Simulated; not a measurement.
An input for the program (ZrTiO4 (P2_12_12)):

```yaml
crystal:
  lattice:
    - [4.74274337, 0.0, 0.0]
    - [0.0, 5.10380047, 0.0]
    - [0.0, 0.0, 5.65073233]
  atoms:
    - { symbol: Zr, position: [0.0, 0.5, 0.42203222] }
    - { symbol: Zr, position: [0.5, 0.0, 0.57796778] }
    - { symbol: Ti, position: [0.0, 0.0, 0.07107427] }
    - { symbol: Ti, position: [0.5, 0.5, 0.92892573] }
    - { symbol: O, position: [0.73671485, 0.17688986, 0.87517424] }
    - { symbol: O, position: [0.76328515, 0.67688986, 0.12482576] }
    - { symbol: O, position: [0.23671485, 0.32311014, 0.12482576] }
    - { symbol: O, position: [0.26328515, 0.82311014, 0.87517424] }
    - { symbol: O, position: [0.28320287, 0.33981253, 0.64871139] }
    - { symbol: O, position: [0.21679713, 0.83981253, 0.35128861] }
    - { symbol: O, position: [0.78320287, 0.16018747, 0.35128861] }
    - { symbol: O, position: [0.71679713, 0.66018747, 0.64871139] }
kpoints:
  mp_grid: { grid: [2, 2, 2] }
hamiltonian:
  xc: lda
  pseudopotentials: { kind: paw, paw: { folder: soft_1 }, xc_functional: pbe }
scf:
  occupations: { method: fixed }
gw:
  n_empty_bands: 310
  ecut_chi: 300
  qp_bands: [v4, c4]
  qp_kpoints: band_edges
  screening: { model: contour_deformation }
```

```sh
dft run input.yaml --threads 2 --pin off --max-ram 92160MiB --backend cuda --events-out ev --progress --plain --runs-dir out --devices 1 --max-vram 13GiB
```

**Question.** How long will it take on 1 × NVIDIA H100 80GB HBM3 (shared by 6 runs) with 2 threads of AMD EPYC 7R13 (Zen 3), shared host, and how much memory?

It took 18 s; on shared hardware allow 9.1 s to 36 s. Peak host memory was 3.8 GiB. The sizes that set the cost: 2673 plane waves a state, 8 irreducible k points, 358 bands summed, 1621 plane waves in the screening and 10 SCF cycles.

The screening grows as filled bands × empty bands × pairs of k points, times the square of the screening basis for the matrix.

[Paths, hosts, dates, memory and timing lines, banners, echoed tables and standing remarks are left out of the program output.]

[Logs are printed without paths, hosts, clocks, repeated set-up lines and the standing remarks that a program may print on its own settings, such as how far it seeks lower states.]

[Runs of the session that timed out or met a known fault of the program may be left out.]

[Cells called generated may have been cut or substituted from an entry of the Crystallography Open Database or the Materials Project.]

[Hosts, paths, dates, database ids (printed as entryN), source tags and the programs' standing remarks are cut or masked in the printed files.]
